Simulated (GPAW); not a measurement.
# B K-edge XANES of BP (P6_3mc), part 2 of 4

How does the B K edge of BP (P6_3mc) move when the bonds are compressed or stretched?

GPAW 26.7.0; X-ray absorption from dipole matrix elements to empty bands, plane-wave PAW LDA.

So far. Step 2 (The field without a hole): The mesh shows a gap of 0.91 eV, so the hole is first treated in a charged cell, without the excited electron.

## (4) Spectrum with FCH, B atom 3

The holes are 5.5 Å apart. In GPAW the data set carries the hole's charge, so charge=0 means a charged cell and charge=-1 a neutral one. The excited electron is left out and a uniform background balances the charge. After the field has converged, empty bands are computed with the density fixed and the dipole matrix elements are summed.

The absorber has 3 P at 1.96 Å and 1 P at 1.98 Å (tetrahedral, site symmetry 3m).

Contents of xas.py:

```python
import numpy as np
from ase import Atoms
from ase.parallel import parprint, paropen
from gpaw import GPAW, PW, FermiDirac, Mixer, MixerDif, setup_paths
from gpaw.test import gen
setup_paths.insert(0, '.')
gen('B', name='fch1s', xcname='LDA', corehole=(1, 0, 1), write_xml=True)
from gpaw.mpi import world
world.barrier()

atoms = Atoms('P6B6',
    cell=[[4.78247345, 2.76116234, 0],
     [4.78247345, -2.76116234, 0],
     [-3.18831564, 0, -5.29007353]],
    scaled_positions=[[0.20846911, 0.54180245, 0.62540734],
     [0.54180245, 0.87513578, 0.62540734],
     [0.87513578, 0.20846911, 0.62540734],
     [0.04180245, 0.70846911, 0.12540734],
     [0.37513578, 0.04180245, 0.12540734],
     [0.70846911, 0.37513578, 0.12540734],
     [0.33319755, 0.66653089, 0.99959266],
     [0.66653089, 0.99986422, 0.99959266],
     [0.99986422, 0.33319755, 0.99959266],
     [0.16653089, 0.83319755, 0.49959266],
     [0.49986422, 0.16653089, 0.49959266],
     [0.83319755, 0.49986422, 0.49959266]],
    pbc=True)
atoms.calc = calc = GPAW(legacy_gpaw=True, mode=PW(430, force_complex_dtype=True), xc='LDA', setups={6: 'fch1s'},
    kpts={'size': (4, 4, 4), 'gamma': True}, occupations=FermiDirac(0.02),
    charge=0, mixer=Mixer(0.1, 5, 50), maxiter=150,
    convergence={'density': 0.0001, 'eigenstates': 1e-6}, txt='scf.txt')
energy = atoms.get_potential_energy() + calc.get_reference_energy()
ef = calc.get_fermi_level()
out = dict(energy=energy, fermi=ef, forces=atoms.get_forces().tolist())
parprint(f'all-electron energy {energy:.4f} eV, Fermi level {ef:.4f} eV')
ev = np.array([[calc.get_eigenvalues(k, s) for k in range(len(calc.get_ibz_k_points()))] for s in range(calc.get_number_of_spins())])
out['homo'], out['lumo'], out['counts'] = ev[ev < ef].max(), ev[ev > ef].min(), sorted(set((ev < ef).sum((0, 2)).tolist()))
out['filled'] = (ev[:, 0] < ef).sum(1).tolist()

from ase.units import Ha
from gpaw.xas import dipole_matrix_elements
nb = int(calc.get_number_of_electrons() / 2) + 86
top, nb = nb, nb + 8 + nb // 12
nscf = calc.fixed_density(kpts={'size': (5, 5, 5), 'gamma': True}, nbands=nb,
    convergence={'bands': top, 'eigenstates': 5e-3}, maxiter=60, txt='nscf.txt')
cell = atoms.cell.array
ops = [cell.T @ U.T @ np.linalg.inv(cell.T) for U in nscf.wfs.kd.symmetry.op_scc]
filled = [24]  # bands filled in the ground state, by spin
E = np.arange(-6, 34, 0.1)
fwhm = np.interp(E, [4, 25], [0.9, 3.5])
Y, X, zero, highest = 0, 0, 1e9, 1e9
for spin in range(nscf.get_number_of_spins()):
    wfs = nscf.wfs
    mine = wfs.bd.get_slice()  # this rank's bands
    A = dipole_matrix_elements(wfs.setups[6])
    eps = np.zeros((wfs.kd.nibzkpts, nb))
    d = np.zeros((3, A.shape[1], wfs.kd.nibzkpts, nb), complex)
    for kpt in wfs.kpt_u:
        if kpt.s == spin and 6 in kpt.P_ani:
            eps[kpt.k, mine] = kpt.eps_n * Ha
            d[:, :, kpt.k, mine] = (kpt.weight * wfs.nspins / 2) ** 0.5 * np.inner(A, kpt.P_ani[6])
    world.sum(eps)
    world.sum(d)
    T = np.einsum('amkn,bmkn->abkn', d, d.conj()).real
    T = sum(np.einsum('ai,ijkn,bj->abkn', R, T, R) for R in ops) / len(ops)
    empty = np.ones_like(eps, bool) & (np.arange(nb) >= filled[spin])
    zero, highest = min(zero, eps[empty].min()), min(highest, eps[:, top - 1].min())
    lines = [(eps, T, empty)] if spin == 0 else lines + [(eps, T, empty)]
for eps, T, empty in lines:
    f = np.einsum('aakn->akn', T).reshape(3, -1)
    x = eps.ravel() - zero
    w = np.interp(x, E, fwhm) / 2.35482
    g = np.exp(-0.5 * ((E[:, None] - x) / w) ** 2) / (w * (2 * np.pi) ** 0.5)
    Y = Y + (f * empty.ravel()) @ g.T
    X = X + (f * ~empty.ravel()) @ g.T
out.update(E=E.round(2).tolist(), xas=Y.tolist(), xes=X.tolist(), zero=zero, valid=highest - zero, nk=len(eps), nb=nb)
for i in range(0, len(E), 10):
    parprint(f'{E[i]:7.2f}', *(f'{v:10.3e}' for v in Y[:, i]))
import json
with paropen('out.json', 'w') as f:
    json.dump(out, f)
```

Run with:

```bash
$ OMP_NUM_THREADS=1 mpirun -n 4 gpaw python xas.py
```

Numbers of over 12 decimals in the logs are rounded to 6 here.

Log:

```text
Input parameters:
  convergence: {density: 0.0001,
                eigenstates: 1e-06}
  kpts: {gamma: True,
         size: (4, 4, 4)}
  maxiter: 150
  mixer: {backend: pulay,
          beta: 0.1,
          method: separate,
          nmaxold: 5,
          weight: 50}
  mode: {ecut: 430.0,
         force_complex_dtype: True,
         name: pw}
  occupations: {fixmagmom: False,
                name: fermi-dirac,
                width: 0.02}
  setups: {6: fch1s}

Initialize ...

[... PAW data sets ...]

Reference energy: -59406.466641  # eV

Spin-paired calculation

[... convergence settings ...]
Symmetries present (total): 1
  [... symmetry matrices ...]

64 k-points: 4 x 4 x 4 Monkhorst-Pack grid + [1/8,1/8,1/8]
36 k-points in the irreducible part of the Brillouin zone
       k-points in crystal coordinates                weights
   0:     0.00000000    0.00000000    0.00000000          1/64
   1:     0.00000000    0.00000000    0.25000000          2/64
   2:     0.00000000    0.00000000    0.50000000          1/64
   3:     0.00000000    0.25000000   -0.25000000          2/64
   4:     0.00000000    0.25000000    0.00000000          2/64
   5:     0.00000000    0.25000000    0.25000000          2/64
   6:     0.00000000    0.25000000    0.50000000          2/64
   7:     0.00000000    0.50000000    0.00000000          1/64
   8:     0.00000000    0.50000000    0.25000000          2/64
   9:     0.00000000    0.50000000    0.50000000          1/64
          ...
  35:     0.50000000    0.50000000    0.50000000          1/64

Wave functions: Plane wave expansion
  Cutoff energy: 430.000 eV
  Number of coefficients (min, max): 2808, 2850
  Pulay-stress correction: 0.000000 eV/Ang^3 (de/decut=0.000000)
  Using FFTW library
  Wavefunction extrapolation:
    Improved wavefunction reuse through dual PAW basis

Occupation numbers: Fermi-Dirac:
  width: 0.0200  # eV

Eigensolver
   Davidson(niter=2)

Densities:
  Coarse grid: 27*27*30 grid
  Fine grid: 54*54*60 grid
  Total Charge: 1.000000

Density mixing:
  Method: separate
  Backend: pulay
  Linear mixing parameter: 0.1
  old densities: 5
  Width of damping distribution: 1.1
  Damping of long wavelength oscillations: 50

[... Hamiltonian set-up ...]
Number of atoms: 12
Number of atomic orbitals: 48
Number of bands in calculation: 33
Number of valence electrons: 48
Bands to converge: occupied

... initialized

Initializing position-dependent things.

Density initialized from atomic densities
Creating initial wave functions:
  33 bands from LCAO basis set

         P       P

           P
         B    P  B

        P  B    P
              B

        B       B

Atomic positions and initial magnetic moments

Positions:
   0 P      1.594158   -0.920387   -3.308451    ( 0.0000,  0.0000,  0.0000)
   1 P      4.782473   -0.920387   -3.308451    ( 0.0000,  0.0000,  0.0000)
   2 P      3.188316    1.840775   -3.308451    ( 0.0000,  0.0000,  0.0000)
   3 P      3.188316   -1.840775   -0.663414    ( 0.0000,  0.0000,  0.0000)
   4 P      1.594158    0.920387   -0.663414    ( 0.0000,  0.0000,  0.0000)
   5 P      4.782473    0.920387   -0.663414    ( 0.0000,  0.0000,  0.0000)
   6 B      1.594158   -0.920387   -5.287919    ( 0.0000,  0.0000,  0.0000)
   7 B      4.782473   -0.920387   -5.287919    ( 0.0000,  0.0000,  0.0000)
   8 B      3.188316    1.840775   -5.287919    ( 0.0000,  0.0000,  0.0000)
   9 B      3.188316   -1.840775   -2.642882    ( 0.0000,  0.0000,  0.0000)
  10 B      1.594158    0.920387   -2.642882    ( 0.0000,  0.0000,  0.0000)
  11 B      4.782473    0.920387   -2.642882    ( 0.0000,  0.0000,  0.0000)

Unit cell:
           periodic     x           y           z      points  spacing
  1. axis:    yes    4.782473    2.761162    0.000000    27     0.1696
  2. axis:    yes    4.782473   -2.761162    0.000000    27     0.1696
  3. axis:    yes   -3.188316    0.000000   -5.290074    30     0.1763

  Lengths:   5.522325   5.522325   6.176588
  Angles:  116.553730 116.553730  60.000000

Effective grid spacing dv^(1/3) = 0.1856

iter:   1  -118.380287
iter:   2  -113.583106   -1.23  -0.65
iter:   3  -108.889389   -0.93  -0.73
iter:   4  -108.402354   -1.72  -1.02
iter:   5  -108.299198   -1.93  -1.25
iter:   6  -108.294621   -2.24  -1.54
iter:   7  -108.255620   -2.90  -1.95
iter:   8  -108.255173   -4.62  -2.21
iter:   9  -108.253479c  -3.82  -2.26
iter:  10  -108.252595c  -3.98  -2.69
iter:  11  -108.252289c  -5.15  -2.87
iter:  12  -108.252238c  -5.34  -3.10
iter:  13  -108.252179c  -5.38  -3.27
iter:  14  -108.252174c  -5.90  -3.33
iter:  15  -108.252238c  -5.18  -3.42
iter:  16  -108.252159c  -5.52  -3.27
iter:  17  -108.252159c  -6.76c -4.08c

Converged after 17 iterations.

Dipole moment: (3.870845, -0.117657, 12.281161) |e|*Ang

Energy contributions relative to reference atoms: (reference = -59406.466641)

Kinetic:        +44.803058
Potential:      -60.559835
External:        +0.000000
XC:             -92.352602
Entropy (-ST):   -0.000000
Local:           -0.142780
SIC:             +0.000000
--------------------------
Free energy:   -108.252159
Extrapolated:  -108.252159

Showing only first 2 kpts
 Kpt  Band  Eigenvalues  Occupancy
  0    22      8.12459    2.00000
  0    23      8.12459    2.00000
  0    24     10.81648    0.00000
  0    25     10.81649    0.00000

  1    22      7.74138    2.00000
  1    23      7.74715    2.00000
  1    24      9.44731    0.00000
[...]
Fermi level: 8.57595

Gap: 1.213 eV
Transition (v -> c):
  (s=0, k=0, n=23, [0.00, 0.00, 0.00]) -> (s=0, k=33, n=24, [0.50, 0.50, 0.00])
Direct/indirect transitions are different
Direct gap: 1.700 eV
Transition at: (s=0, k=1, n=23, [0.00, 0.00, 0.25])

Forces in eV/Ang:
  0 P    -0.00000   -0.00000   -0.34058
  1 P    -0.00000    0.00001    0.14960
  2 P     0.00001   -0.00000    0.27840
  3 P     0.64703    0.46113   -0.03666
  4 P    -0.72286    0.32978   -0.03665
  5 P     0.07582   -0.79091   -0.03666
  6 B    -0.00000    0.00001   -0.01118
  7 B     0.00000    0.00000    0.40097
  8 B     0.00000    0.00000    0.51201
  9 B     0.21651    0.05617   -0.29217
 10 B    -0.15690    0.15942   -0.29217
 11 B    -0.05962   -0.21559   -0.29217
Scalar-relativistic atomic LDA calculation for B (Boron, Z=5)
Core hole in 1s state (1s occupation: 1.0)
300 radial gridpoints.
|------------------------------------------------|
|------------------------------------------------|
[... the atom generator's iteration count ...]

Energy contributions:
-------------------------
Kinetic:      +16.693400
XC:            -2.260601
Potential:    -31.255183
-------------------------
Total:        -16.822384

state      eigenvalue         ekin         rmax
-----------------------------------------------
1s^1.0 :    -8.526766    11.791826        0.204
2s^2.0 :    -0.864526     1.675176        1.279
2p^1.0 :    -0.653666     1.551222        1.105
-----------------------------------------------
(units: Bohr and Hartree)

Generating PAW setup
Kinetic energy of the core from tauc = 11.795725
Cutoffs:
rc(s)=1.200
rc(p)=1.200
rc(d)=1.200
rc(vbar)=1.080
rc(comp)=1.200
rc(nct)=1.200

Kinetic energy of the core states: 11.791826
Charge: 1.0
Core electrons: 1.0
Valence electrons: 3.0
Pseudo-core charge: 0.037612
Shape function alpha=6.944
Pseudo-electron charge 3.041132
state    eigenvalue         norm
--------------------------------
2s(2) :    -0.864526     1.030522
*s    :     0.135474
2p(1) :    -0.653666     0.942475
*p    :     0.346334
*d    :     0.000000
--------------------------------

Diagonalizing with gridspacing h=0.050

state   all-electron     PAW
-------------------------------
2s:      -0.864526    -0.865247
2p:      -0.653666    -0.654690
*d:                   -0.075592
*f:                   -0.015154
-------------------------------
all-electron energy -59514.7188 eV, Fermi level 8.5759 eV
[...]
31.00  2.645e-04  2.652e-04  2.325e-04
  32.00  2.283e-04  2.287e-04  2.028e-04
  33.00  1.884e-04  1.874e-04  1.668e-04
```

Wall time 62 s (4 MPI ranks of AMD EPYC 9R14 (Zen 4), shared host); peak memory 0.42 GiB.

The B K spectrum, B atom 3, full core hole (charged cell) (energy from the lowest empty level; intensity scaled to a mean of 1 over the first 20 eV; polarised curves are means over the symmetry-equivalent atoms):

| E (eV) | isotropic | ε ⊥ c | ε ∥ c |
| --- | --- | --- | --- |
| -2.0 | 0.00 | 0.00 | 0.00 |
| -1.0 | 0.00 | 0.00 | 0.00 |
| 0.0 | 0.21 | 0.22 | 0.20 |
| 1.0 | 1.44 | 1.51 | 1.29 |
| 2.0 | 1.69 | 1.38 | 2.29 |
| 3.0 | 1.58 | 1.46 | 1.81 |
| 4.0 | 1.36 | 1.60 | 0.89 |
| 5.0 | 1.13 | 1.21 | 0.97 |
| 6.0 | 1.10 | 1.07 | 1.17 |
| 7.0 | 1.38 | 1.34 | 1.45 |
| 8.0 | 1.34 | 1.38 | 1.25 |
| 9.0 | 1.28 | 1.26 | 1.31 |
| 10.0 | 1.01 | 1.02 | 1.00 |
| 11.0 | 0.87 | 0.92 | 0.76 |
| 12.0 | 0.82 | 0.82 | 0.81 |
| 13.0 | 0.67 | 0.59 | 0.83 |
| 14.0 | 0.63 | 0.54 | 0.80 |
| 15.0 | 0.68 | 0.68 | 0.68 |
| 16.0 | 0.67 | 0.73 | 0.55 |
| 17.0 | 0.64 | 0.69 | 0.55 |
| 18.0 | 0.60 | 0.62 | 0.58 |
| 19.0 | 0.60 | 0.61 | 0.59 |
| 20.0 | 0.61 | 0.63 | 0.58 |
| 21.0 | 0.59 | 0.61 | 0.55 |
| 22.0 | 0.51 | 0.52 | 0.50 |
| 23.0 | 0.44 | 0.43 | 0.48 |
| 24.0 | 0.42 | 0.38 | 0.51 |
| 25.0 | 0.45 | 0.40 | 0.56 |
| 26.0 | 0.51 | 0.47 | 0.57 |

Main maxima below 24 eV (height): 1.6 eV (1.73), 7.3 eV (1.39) and 15.3 eV (0.68). A K edge sees empty p states on the absorber.

The hole costs E(hole) − E(ground) = 182.55 eV, and the lowest empty level of the hole cell on the spectrum's mesh lies at 9.39 eV, which puts the zero at 191.94 eV. One term is added: -5.56 eV, since the hole is spin-paired here and a spin-polarised one costs that much less in the free atom (computed apart). The photon energy is then 186.38 eV. The functional and the charged cell's background leave an error in such absolute values: in the free atom LDA prices this hole 2.2 eV below PBE (computed apart), and PBE is itself good to a few eV.

## (5) Supercell without a hole, the energy reference

The cell changes for the next run, so it gets a reference energy of its own.

The cell differs from the one that the last finished run ended in (a 5.522 → 5.410 Å, b 5.522 → 5.410 Å, c 6.177 → 6.050 Å).

Contents of scf.py:

```python
import numpy as np
from ase import Atoms
from ase.parallel import parprint, paropen
from gpaw import GPAW, PW, FermiDirac, Mixer, MixerDif, setup_paths
from gpaw.test import gen
setup_paths.insert(0, '.')
gen('B', name='nch1s', xcname='LDA', corehole=(1, 0, 0), write_xml=True)
from gpaw.mpi import world
world.barrier()

atoms = Atoms('P6B6',
    cell=[[4.68484456, 2.70479627, 0],
     [4.68484456, -2.70479627, 0],
     [-3.12322971, 0, -5.18208254]],
    scaled_positions=[[0.20846911, 0.54180245, 0.62540734],
     [0.54180245, 0.87513578, 0.62540734],
     [0.87513578, 0.20846911, 0.62540734],
     [0.04180245, 0.70846911, 0.12540734],
     [0.37513578, 0.04180245, 0.12540734],
     [0.70846911, 0.37513578, 0.12540734],
     [0.33319755, 0.66653089, 0.99959266],
     [0.66653089, 0.99986422, 0.99959266],
     [0.99986422, 0.33319755, 0.99959266],
     [0.16653089, 0.83319755, 0.49959266],
     [0.49986422, 0.16653089, 0.49959266],
     [0.83319755, 0.49986422, 0.49959266]],
    pbc=True)
atoms.calc = calc = GPAW(legacy_gpaw=True, mode=PW(430, force_complex_dtype=True), xc='LDA', setups={6: 'nch1s'},
    kpts={'size': (4, 4, 4), 'gamma': True}, occupations=FermiDirac(0.02),
    charge=0, mixer=Mixer(0.1, 5, 50), maxiter=150,
    convergence={'density': 0.0001, 'eigenstates': 1e-6}, txt='scf.txt')
energy = atoms.get_potential_energy() + calc.get_reference_energy()
ef = calc.get_fermi_level()
out = dict(energy=energy, fermi=ef, forces=atoms.get_forces().tolist())
parprint(f'all-electron energy {energy:.4f} eV, Fermi level {ef:.4f} eV')
ev = np.array([[calc.get_eigenvalues(k, s) for k in range(len(calc.get_ibz_k_points()))] for s in range(calc.get_number_of_spins())])
out['homo'], out['lumo'], out['counts'] = ev[ev < ef].max(), ev[ev > ef].min(), sorted(set((ev < ef).sum((0, 2)).tolist()))
out['filled'] = (ev[:, 0] < ef).sum(1).tolist()
import json
with paropen('out.json', 'w') as f:
    json.dump(out, f)
```

Run with:

```bash
$ OMP_NUM_THREADS=1 mpirun -n 4 gpaw python scf.py
```

Log:

```text
Input parameters:
  convergence: {density: 0.0001,
                eigenstates: 1e-06}
  kpts: {gamma: True,
         size: (4, 4, 4)}
  maxiter: 150
  mixer: {backend: pulay,
          beta: 0.1,
          method: separate,
          nmaxold: 5,
          weight: 50}
  mode: {ecut: 430.0,
         force_complex_dtype: True,
         name: pw}
  occupations: {fixmagmom: False,
                name: fermi-dirac,
[...]
--------------------------------
2s(2) :    -0.344821     1.005361
*s    :     0.655179
2p(1) :    -0.136481     0.982498
*p    :     0.863519
*d    :     0.000000
--------------------------------

Diagonalizing with gridspacing h=0.050

state   all-electron     PAW
-------------------------------
2s:      -0.344821    -0.345234
2p:      -0.136481    -0.136840
*d:                    0.041809
*f:                    0.072211
-------------------------------
all-electron energy -59697.2154 eV, Fermi level 9.5722 eV
[key lines of the parts left out:]
Converged after 14 iterations.
Dipole moment: (4.009511, -0.000000, 12.042886) |e|*Ang
Free energy:    -85.894821
Fermi level: 9.57223
```

It took 15 s on 4 MPI ranks; peak memory 0.24 GiB.

Reference energy: -59697.215 eV with the cores included.

## (6) Spectrum with FCH, B atom 3

Shorter bonds are expected to push antibonding states and scattering resonances up, and longer ones down; the cell is scaled to test that.

Changed against the first core-hole run: volume scale from 1 to 0.94.

xas.py, as its differences from that of step 4:

```diff
@@ -11,5 +11,5 @@
 atoms = Atoms('P6B6',
-    cell=[[4.78247345, 2.76116234, 0],
-     [4.78247345, -2.76116234, 0],
-     [-3.18831564, 0, -5.29007353]],
+    cell=[[4.68484456, 2.70479627, 0],
+     [4.68484456, -2.70479627, 0],
+     [-3.12322971, 0, -5.18208254]],
     scaled_positions=[[0.20846911, 0.54180245, 0.62540734],
@@ -41,3 +41,3 @@
 from gpaw.xas import dipole_matrix_elements
-nb = int(calc.get_number_of_electrons() / 2) + 86
+nb = int(calc.get_number_of_electrons() / 2) + 81
 top, nb = nb, nb + 8 + nb // 12
```

Run with:

```bash
$ OMP_NUM_THREADS=1 mpirun -n 4 gpaw python xas.py
```

Log:

```text
Input parameters:
  convergence: {density: 0.0001,
                eigenstates: 1e-06}
  kpts: {gamma: True,
         size: (4, 4, 4)}
  maxiter: 150
  mixer: {backend: pulay,
          beta: 0.1,
          method: separate,
          nmaxold: 5,
          weight: 50}
  mode: {ecut: 430.0,
         force_complex_dtype: True,
         name: pw}
  occupations: {fixmagmom: False,
                name: fermi-dirac,
[...]
*p    :     0.346334
*d    :     0.000000
--------------------------------

Diagonalizing with gridspacing h=0.050

state   all-electron     PAW
-------------------------------
2s:      -0.864526    -0.865247
2p:      -0.653666    -0.654690
*d:                   -0.075592
*f:                   -0.015154
-------------------------------
all-electron energy -59515.6987 eV, Fermi level 9.3947 eV
[...]
32.00  2.586e-04  2.564e-04  2.277e-04
  33.00  2.063e-04  2.015e-04  1.859e-04
[key lines of the parts left out:]
Converged after 18 iterations.
Dipole moment: (4.204355, -0.122103, 12.343687) |e|*Ang
Free energy:   -109.232071
Fermi level: 9.39474
```

Run time: 58 s. Hardware: 4 MPI ranks; peak memory 0.4 GiB.

```csv
E (eV),first run,this run
-2.0,0.00,0.00
-1.0,0.00,0.00
0.0,0.21,0.09
1.0,1.44,1.00
2.0,1.69,1.56
3.0,1.58,1.42
4.0,1.36,1.45
5.0,1.13,1.12
6.0,1.10,1.01
7.0,1.38,1.23
8.0,1.34,1.41
9.0,1.28,1.36
10.0,1.01,1.27
11.0,0.87,1.00
12.0,0.82,0.93
13.0,0.67,0.83
14.0,0.63,0.67
15.0,0.68,0.64
16.0,0.67,0.69
17.0,0.64,0.69
18.0,0.60,0.67
19.0,0.60,0.63
20.0,0.61,0.61
21.0,0.59,0.61
22.0,0.51,0.59
23.0,0.44,0.53
24.0,0.42,0.46
25.0,0.45,0.43
26.0,0.51,0.45
```

Against the first run the r.m.s. difference is 14 %. A shift of +0.4 eV leaves 8 %. The highest intensity below 16 eV goes from 1.6 eV (1.73) to 2.0 eV (1.56).

The photon energy of the zero moves by -0.45 eV.

(Continued in part 3 of 4.)

[Banner, clock and machine lines of the logs are left out without a mark of their own.]

[Logs are printed without paths, hosts, clocks, repeated set-up lines and the standing remarks that a program may print on its own settings, such as how far it seeks lower states.]

[Hosts, paths, dates, database ids (printed as entryN), source tags and the programs' standing remarks are cut or masked in the printed files.]

[Lists of maxima count a maximum above −3 eV only where it reaches 4 % of the highest in the window and stands out from its surroundings by 2 % of it (1.5 % where it reaches 55 %); shoulders and weaker maxima are passed over, and of the rest the first, up to two pre-edge ones and the few strongest are named.]
